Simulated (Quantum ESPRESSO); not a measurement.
# The valence band of MnSb as photoemission sees it, part 16 of 19

What would valence photoemission of MnSb look like, and what sets its shape?

Quantum ESPRESSO 7.5; DFT, PBE, plane waves, ultrasoft GBRV pseudopotentials, scalar-relativistic (the session's first sound run).

So far. Step 11 (Antiparallel moments: bands): Of the bands kept, 6 cross the Fermi level on this path, both spins counted. Step 15 (With LDA: bands): Of the bands kept, 5 cross the Fermi level on this path, both spins counted.

The database entry behind the starting cell differs from later determinations by our own check (a about 0.5 % long), so it need not match the best structure at ambient conditions.

### 18. Projected DOS and spectra

This step: DFT, PBE, plane waves, ultrasoft GBRV pseudopotentials, scalar-relativistic; changed: ecutwfc = 60, K_POINTS = [6, 6, 3] (Quantum ESPRESSO 7.5).

projwfc.x splits the states by atom and shell, which the spectra need, since each shell has its own cross section.

Contents of projwfc.in:

```
&projwfc
  prefix = 'pes'
  outdir = './tmp'
  filpdos = 'pes'
  ngauss = 0
  degauss = 0.00735
  DeltaE = 0.05
  Emin = -23.86
  Emax = 24.14
/
```

The run is started by

```bash
OMP_NUM_THREADS=1 mpirun -n 4 projwfc.x -nk 4 -in projwfc.in > projwfc.out
```

The log of the run:

```text
[banner, memory and clock lines left out]
Program PROJWFC v.7.5 starts

          URL

     ./tmp/pes.save/

     IMPORTANT: XC functional enforced from input :
     Exchange-correlation= PBE
                           (   1   4   3   4   0   0   0)
     Any further DFT definition will be discarded
     Please, verify this is what you really want

     G-vector sticks info

     Check: negative core charge=   -0.000026

     negative rho (up, down):  0.000E+00 1.944E-04

     Gaussian broadening (read from input): ngauss,degauss=   0    0.007350

     Calling projwave ....

  Problem Sizes
  natomwfc =           44
  nbnd     =           44
  nkstot   =          444
  npwx     =         4617
  nkb      =           72

     Atomic states used for projection
     (read from pseudopotential files):

     state #   1: atom   1 (Sb ), wfc  1 (l=2 m= 1)
     state #   2: atom   1 (Sb ), wfc  1 (l=2 m= 2)
     state #   3: atom   1 (Sb ), wfc  1 (l=2 m= 3)
     state #   4: atom   1 (Sb ), wfc  1 (l=2 m= 4)
     state #   5: atom   1 (Sb ), wfc  1 (l=2 m= 5)
     state #   6: atom   1 (Sb ), wfc  2 (l=0 m= 1)
     state #   7: atom   1 (Sb ), wfc  3 (l=1 m= 1)
     state #   8: atom   1 (Sb ), wfc  3 (l=1 m= 2)
     state #   9: atom   1 (Sb ), wfc  3 (l=1 m= 3)
     state #  10: atom   2 (Sb ), wfc  1 (l=2 m= 1)
     state #  11: atom   2 (Sb ), wfc  1 (l=2 m= 2)
     state #  12: atom   2 (Sb ), wfc  1 (l=2 m= 3)
     state #  13: atom   2 (Sb ), wfc  1 (l=2 m= 4)
     state #  14: atom   2 (Sb ), wfc  1 (l=2 m= 5)
     state #  15: atom   2 (Sb ), wfc  2 (l=0 m= 1)
     state #  16: atom   2 (Sb ), wfc  3 (l=1 m= 1)
     state #  17: atom   2 (Sb ), wfc  3 (l=1 m= 2)
     state #  18: atom   2 (Sb ), wfc  3 (l=1 m= 3)
     state #  19: atom   3 (Mn ), wfc  1 (l=0 m= 1)
     state #  20: atom   3 (Mn ), wfc  2 (l=1 m= 1)
     state #  21: atom   3 (Mn ), wfc  2 (l=1 m= 2)
     state #  22: atom   3 (Mn ), wfc  2 (l=1 m= 3)
     state #  23: atom   3 (Mn ), wfc  3 (l=0 m= 1)
     state #  24: atom   3 (Mn ), wfc  4 (l=2 m= 1)
     state #  25: atom   3 (Mn ), wfc  4 (l=2 m= 2)
     state #  26: atom   3 (Mn ), wfc  4 (l=2 m= 3)
     state #  27: atom   3 (Mn ), wfc  4 (l=2 m= 4)
     state #  28: atom   3 (Mn ), wfc  4 (l=2 m= 5)
     state #  29: atom   3 (Mn ), wfc  5 (l=1 m= 1)
     state #  30: atom   3 (Mn ), wfc  5 (l=1 m= 2)
     state #  31: atom   3 (Mn ), wfc  5 (l=1 m= 3)
     state #  32: atom   4 (Mn ), wfc  1 (l=0 m= 1)
     state #  33: atom   4 (Mn ), wfc  2 (l=1 m= 1)
     state #  34: atom   4 (Mn ), wfc  2 (l=1 m= 2)
     state #  35: atom   4 (Mn ), wfc  2 (l=1 m= 3)
     state #  36: atom   4 (Mn ), wfc  3 (l=0 m= 1)
     state #  37: atom   4 (Mn ), wfc  4 (l=2 m= 1)
     state #  38: atom   4 (Mn ), wfc  4 (l=2 m= 2)
     state #  39: atom   4 (Mn ), wfc  4 (l=2 m= 3)
     state #  40: atom   4 (Mn ), wfc  4 (l=2 m= 4)
     state #  41: atom   4 (Mn ), wfc  4 (l=2 m= 5)
     state #  42: atom   4 (Mn ), wfc  5 (l=1 m= 1)
     state #  43: atom   4 (Mn ), wfc  5 (l=1 m= 2)
     state #  44: atom   4 (Mn ), wfc  5 (l=1 m= 3)

 k =   0.0000000000  0.0000000000  0.0000000000
==== e(   1) =   -69.11523 eV ====
     psi = 0.498*[#  19]+0.498*[#  32]+0.001*[#  23]+0.001*[#  36]
    |psi|^2 = 1.000
==== e(   2) =   -69.10841 eV ====
     psi = 0.491*[#  19]+0.491*[#  32]+0.006*[#   7]+0.006*[#  16]+0.003*[#  23]
          +0.003*[#  36]
    |psi|^2 = 1.000
==== e(   3) =   -37.93332 eV ====
     psi = 0.249*[#  21]+0.249*[#  22]+0.249*[#  34]+0.249*[#  35]
    |psi|^2 = 1.000
==== e(   4) =   -37.93332 eV ====
     psi = 0.249*[#  21]+0.249*[#  22]+0.249*[#  34]+0.249*[#  35]
    |psi|^2 = 1.000
==== e(   5) =   -37.92583 eV ====
     psi = 0.250*[#  21]+0.250*[#  22]+0.250*[#  34]+0.250*[#  35]
    |psi|^2 = 1.000
==== e(   6) =   -37.92583 eV ====
     psi = 0.250*[#  21]+0.250*[#  22]+0.250*[#  34]+0.250*[#  35]
    |psi|^2 = 1.000
==== e(   7) =   -37.75048 eV ====
     psi = 0.497*[#  20]+0.497*[#  33]+0.003*[#  29]+0.003*[#  42]
    |psi|^2 = 1.000
==== e(   8) =   -37.67116 eV ====
     psi = 0.494*[#  20]+0.494*[#  33]+0.005*[#  29]+0.005*[#  42]
    |psi|^2 = 1.000
==== e(   9) =   -16.70754 eV ====
     psi = 0.250*[#   2]+0.250*[#   3]+0.250*[#  11]+0.250*[#  12]
    |psi|^2 = 1.000
==== e(  10) =   -16.70754 eV ====
     psi = 0.250*[#   2]+0.250*[#   3]+0.250*[#  11]+0.250*[#  12]
    |psi|^2 = 1.000
==== e(  11) =   -16.68767 eV ====
     psi = 0.499*[#   1]+0.499*[#  10]+0.001*[#  29]+0.001*[#  42]
    |psi|^2 = 1.000
==== e(  12) =   -16.68584 eV ====
     psi = 0.500*[#   1]+0.500*[#  10]
    |psi|^2 = 1.000
==== e(  13) =   -16.68518 eV ====
     psi = 0.250*[#   2]+0.250*[#   3]+0.250*[#  11]+0.250*[#  12]
    |psi|^2 = 1.000
==== e(  14) =   -16.68518 eV ====
     psi = 0.250*[#   2]+0.250*[#   3]+0.250*[#  11]+0.250*[#  12]
    |psi|^2 = 1.000
==== e(  15) =   -16.67356 eV ====
     psi = 0.250*[#   4]+0.250*[#   5]+0.250*[#  13]+0.250*[#  14]
    |psi|^2 = 1.000
==== e(  16) =   -16.67356 eV ====
     psi = 0.250*[#   4]+0.250*[#   5]+0.250*[#  13]+0.250*[#  14]
    |psi|^2 = 1.000
[...]
psi = 0.249*[#   4]+0.249*[#   5]+0.249*[#  13]+0.249*[#  14]
[...]
psi = 0.249*[#   4]+0.249*[#   5]+0.249*[#  13]+0.249*[#  14]
[...]
psi = 0.251*[#   6]+0.251*[#  15]+0.246*[#  23]+0.246*[#  36]+0.002*[#  19]
          +0.002*[#  32]
[...]
psi = 0.303*[#   6]+0.303*[#  15]+0.194*[#  29]+0.194*[#  42]+0.002*[#  20]
          +0.002*[#  33]
[...]
psi = 0.302*[#   7]+0.302*[#  16]+0.121*[#  23]+0.121*[#  36]+0.076*[#  24]
          +0.076*[#  37]+0.002*[#  19]+0.002*[#  32]
[...]
psi = 0.126*[#  27]+0.126*[#  28]+0.126*[#  40]+0.126*[#  41]+0.066*[#   8]
          +0.066*[#   9]+0.066*[#  17]+0.066*[#  18]+0.057*[#  25]+0.057*[#  26]
          +0.057*[#  38]+0.057*[#  39]
[...]
psi = 0.126*[#  27]+0.126*[#  28]+0.126*[#  40]+0.126*[#  41]+0.066*[#   8]
          +0.066*[#   9]+0.066*[#  17]+0.066*[#  18]+0.057*[#  25]+0.057*[#  26]
          +0.057*[#  38]+0.057*[#  39]
[...]
psi = 0.483*[#  24]+0.483*[#  37]+0.007*[#  23]+0.007*[#  36]+0.004*[#   6]
          +0.004*[#  15]
[...]
psi = 0.175*[#  25]+0.175*[#  26]+0.175*[#  38]+0.175*[#  39]+0.072*[#  27]
          +0.072*[#  28]+0.072*[#  40]+0.072*[#  41]
[...]
psi = 0.175*[#  25]+0.175*[#  26]+0.175*[#  38]+0.175*[#  39]+0.072*[#  27]
          +0.072*[#  28]+0.072*[#  40]+0.072*[#  41]
[...]
psi = 0.424*[#  24]+0.424*[#  37]+0.054*[#   7]+0.054*[#  16]+0.021*[#  23]
[...]
+0.003*[#  38]+0.003*[#  39]
[...]
+0.003*[#  38]+0.003*[#  39]
[...]
+0.004*[#  44]
[...]
+0.004*[#  44]
[...]
+0.007*[#  41]
[...]
+0.007*[#  41]
[...]
+0.003*[#  44]
[...]
+0.003*[#  44]
[...]
+0.001*[#  23]+0.001*[#  36]
[...]
k =   0.0000000000  0.0000000000  0.2153979239
[...]
psi = 0.499*[#   1]+0.499*[#  10]
[...]
psi = 0.500*[#   1]+0.500*[#  10]
[...]
+0.002*[#  24]+0.002*[#  37]+0.001*[#  20]+0.001*[#  33]
[...]
k =   0.0000000000  0.0000000000  0.2871972318
[...]
psi = 0.499*[#  20]+0.499*[#  33]
[...]
psi = 0.499*[#   1]+0.499*[#  10]
[...]
psi = 0.499*[#   1]+0.499*[#  10]
[...]
k =   0.0000000000  0.0000000000 -0.3589965398
[...]
psi = 0.499*[#  20]+0.499*[#  33]
[...]
psi = 0.499*[#  20]+0.499*[#  33]
[...]
psi = 0.499*[#   1]+0.499*[#  10]
[...]
psi = 0.499*[#   1]+0.499*[#  10]
[...]
k =   0.0000000000  0.0641500299  0.0000000000
[...]
+0.052*[#  38]+0.052*[#  39]+0.005*[#  29]+0.005*[#  42]
[...]
+0.003*[#  30]+0.003*[#  31]+0.003*[#  43]+0.003*[#  44]
[...]
k =   0.0000000000  0.0641500299  0.0717993080
[...]
+0.002*[#  19]+0.002*[#  32]+0.002*[#   7]+0.002*[#  16]
[...]
+0.002*[#  25]+0.002*[#  26]+0.002*[#  38]+0.002*[#  39]
[...]
+0.014*[#  24]+0.014*[#  37]+0.008*[#  29]+0.008*[#  42]
[...]
k =   0.0000000000  0.0641500299  0.1435986159
[...]
+0.005*[#  43]+0.005*[#  44]+0.003*[#  19]+0.003*[#  32]
[...]
+0.001*[#  19]+0.001*[#  20]+0.001*[#  32]+0.001*[#  33]
[...]
+0.008*[#  17]+0.008*[#  18]+0.003*[#   7]+0.003*[#  16]
[...]
+0.001*[#  19]+0.001*[#  32]+0.001*[#  23]+0.001*[#  36]
[...]
k =   0.0000000000  0.0641500299  0.2153979239
[...]
psi = 0.249*[#  21]+0.249*[#  22]+0.249*[#  34]+0.249*[#  35]
[...]
psi = 0.249*[#  21]+0.249*[#  22]+0.249*[#  34]+0.249*[#  35]
[...]
psi = 0.250*[#  21]+0.250*[#  22]+0.250*[#  34]+0.250*[#  35]
[...]
psi = 0.250*[#  21]+0.250*[#  22]+0.250*[#  34]+0.250*[#  35]
[...]
psi = 0.498*[#  20]+0.498*[#  33]
[...]
psi = 0.497*[#  20]+0.497*[#  33]+0.001*[#  29]+0.001*[#  42]
[...]
+0.004*[#  43]+0.004*[#  44]+0.003*[#  19]+0.003*[#  32]
[...]
+0.002*[#  27]+0.002*[#  28]+0.002*[#  40]+0.002*[#  41]
[...]
+0.013*[#  38]+0.013*[#  39]+0.001*[#  24]+0.001*[#  37]
[...]
+0.010*[#  43]+0.010*[#  44]+0.006*[#  24]+0.006*[#  37]
[...]
+0.003*[#  40]+0.003*[#  41]
[...]
+0.004*[#  40]+0.004*[#  41]
[...]
+0.002*[#  40]+0.002*[#  41]+0.001*[#  19]+0.001*[#  32]
[...]
+0.001*[#   6]+0.001*[#  15]
[...]
==== e(  43) =    19.8155
[... cut ...]
[...]
+0.001*[#  24]+0.001*[#  37]
[...]
+0.002*[#   7]+0.002*[#  16]
[...]
+0.002*[#  27]+0.002*[#  28]+0.002*[#  40]+0.002*[#  41]
[...]
+0.002*[#  24]+0.002*[#  37]
[...]
+0.001*[#  20]+0.001*[#  33]
[...]
k =   0.2777777778  0.5452752542  0.2871972318
[...]
+0.002*[#   9]+0.002*[#  17]+0.002*[#  18]
[...]
psi = 0.249*[#  21]+0.249*[#  22]+0.249*[#  34]+0.249*[#  35]
[...]
psi = 0.249*[#  21]+0.249*[#  22]+0.249*[#  34]+0.249*[#  35]
[...]
psi = 0.249*[#  21]+0.249*[#  22]+0.249*[#  34]+0.249*[#  35]
[...]
psi = 0.498*[#  20]+0.498*[#  33]
[...]
psi = 0.498*[#  20]+0.498*[#  33]
[...]
+0.094*[#  10]
[...]
+0.001*[#   5]+0.001*[#  13]+0.001*[#  14]
[...]
+0.004*[#  10]
[...]
+0.002*[#  29]+0.002*[#  36]+0.002*[#  42]
[...]
+0.002*[#  42]+0.002*[#  23]+0.002*[#  36]
[...]
+0.003*[#  41]+0.003*[#  19]+0.003*[#  32]
[...]
+0.006*[#  40]+0.006*[#  41]+0.003*[#   6]+0.003*[#  15]
[...]
+0.001*[#  32]
[...]
+0.001*[#  33]
[...]
+0.002*[#  29]+0.002*[#  42]+0.001*[#   6]+0.001*[#  15]
[...]
+0.002*[#  43]+0.002*[#  44]
[...]
+0.005*[#  28]+0.005*[#  40]+0.005*[#  41]
[...]
+0.001*[#   9]+0.001*[#  17]+0.001*[#  18]
[...]
+0.010*[#  23]+0.010*[#  36]+0.004*[#  29]+0.004*[#  42]
[...]
+0.002*[#  16]
[...]
+0.002*[#  16]
[...]
|psi|^2 = 0.988
==== e(  35) =    15.67514 eV ====
     psi = 0.102*[#   7]+0.102*[#  16]+0.099*[#  25]+0.099*[#  26]+0.099*[#  38]
[...]
+0.005*[#  23]+0.005*[#  36]+0.004*[#  24]+0.004*[#  37]
    |psi|^2 = 0.972
==== e(  36) =    16.02187 eV ====
     psi = 0.137*[#   7]+0.137*[#  16]+0.084*[#  25]+0.084*[#  26]+0.084*[#  38]
[...]
+0.005*[#  23]+0.005*[#  36]+0.003*[#  24]+0.003*[#  37]
    |psi|^2 = 0.970
==== e(  37) =    18.08015 eV ====
     psi = 0.180*[#  23]+0.180*[#  36]+0.052*[#   6]+0.052*[#  15]+0.050*[#  30]
[...]
+0.003*[#  41]+0.002*[#  19]+0.002*[#  32]
    |psi|^2 = 0.903
==== e(  38) =    18.47314 eV ====
     psi = 0.140*[#  23]+0.140*[#  36]+0.071*[#  30]+0.071*[#  31]+0.071*[#  43]
[...]
+0.005*[#  38]+0.005*[#  39]+0.002*[#  19]+0.002*[#  32]
    |psi|^2 = 0.871
==== e(  39) =    18.84648 eV ====
     psi = 0.091*[#  30]+0.091*[#  31]+0.091*[#  43]+0.091*[#  44]+0.081*[#   6]
[...]
+0.001*[#  41]
    |psi|^2 = 0.841
==== e(  40) =    19.36888 eV ====
     psi = 0.121*[#  23]+0.121*[#  36]+0.071*[#   8]+0.071*[#   9]+0.071*[#  17]
[...]
+0.018*[#  43]+0.018*[#  44]+0.009*[#   6]+0.009*[#  15]+0.006*[#  24]
          +0.006*[#  37]+0.005*[#   7]+0.005*[#  16]+0.005*[#  27]+0.005*[#  28]
          +0.005*[#  40]+0.005*[#  41]+0.003*[#  25]+0.003*[#  26]+0.003*[#  38]
          +0.003*[#  39]
    |psi|^2 = 0.719
==== e(  41) =    20.19948 eV ====
     psi = 0.162*[#  29]+0.162*[#  42]+0.054*[#   8]+0.054*[#   9]+0.054*[#  17]
          +0.054*[#  18]+0.019*[#  24]+0.019*[#  37]+0.006*[#  30]+0.006*[#  31]
          +0.006*[#  43]+0.006*[#  44]+0.002*[#  23]+0.002*[#  36]+0.002*[#  27]
          +0.002*[#  28]+0.002*[#  40]+0.002*[#  41]+0.001*[#   7]+0.001*[#  16]
          +0.001*[#  25]+0.001*[#  26]+0.001*[#  38]+0.001*[#  39]
    |psi|^2 = 0.626
==== e(  42) =    20.69292 eV ====
     psi = 0.054*[#  23]+0.054*[#  36]+0.031*[#  29]+0.031*[#  42]+0.017*[#   8]
          +0.017*[#   9]+0.017*[#  17]+0.017*[#  18]+0.009*[#  30]+0.009*[#  31]
          +0.009*[#  43]+0.009*[#  44]+0.008*[#   6]+0.008*[#  15]+0.004*[#  27]
          +0.004*[#  28]+0.004
```

Wall time 7 s (4 MPI ranks of Arm Neoverse V2, shared host); 30 s of CPU time.

The run finished with changed settings (ecutwfc = 60 and K_POINTS = [6, 6, 3]); it serves as a test.

Side by side:

```csv
quantity,this run,sound run,difference
share of occupied states in no projected shell (of the occupied states in the window),0.0032,0.0034,-2.0e-4
DOS at the Fermi level (states/eV/cell),2.2158,2.2353,-0.0195
```

(Part 16 of 19 ends here.)

[Logs are printed without paths, hosts, clocks, repeated set-up lines and the standing remarks that a program may print on its own settings, such as how far it seeks lower states.]

[Hosts, paths, dates, database ids (printed as entryN), source tags and the programs' standing remarks are cut or masked in the printed files.]

[Maps of the electrostatic potential energy from the unnamed code leave out the sawtooth potential of an applied field or a dipole correction, so their vacuum need not be flat; work functions include it.]

[Peak lists hold at most the 14 tallest peaks of each spectrum; further lines can be left out.]
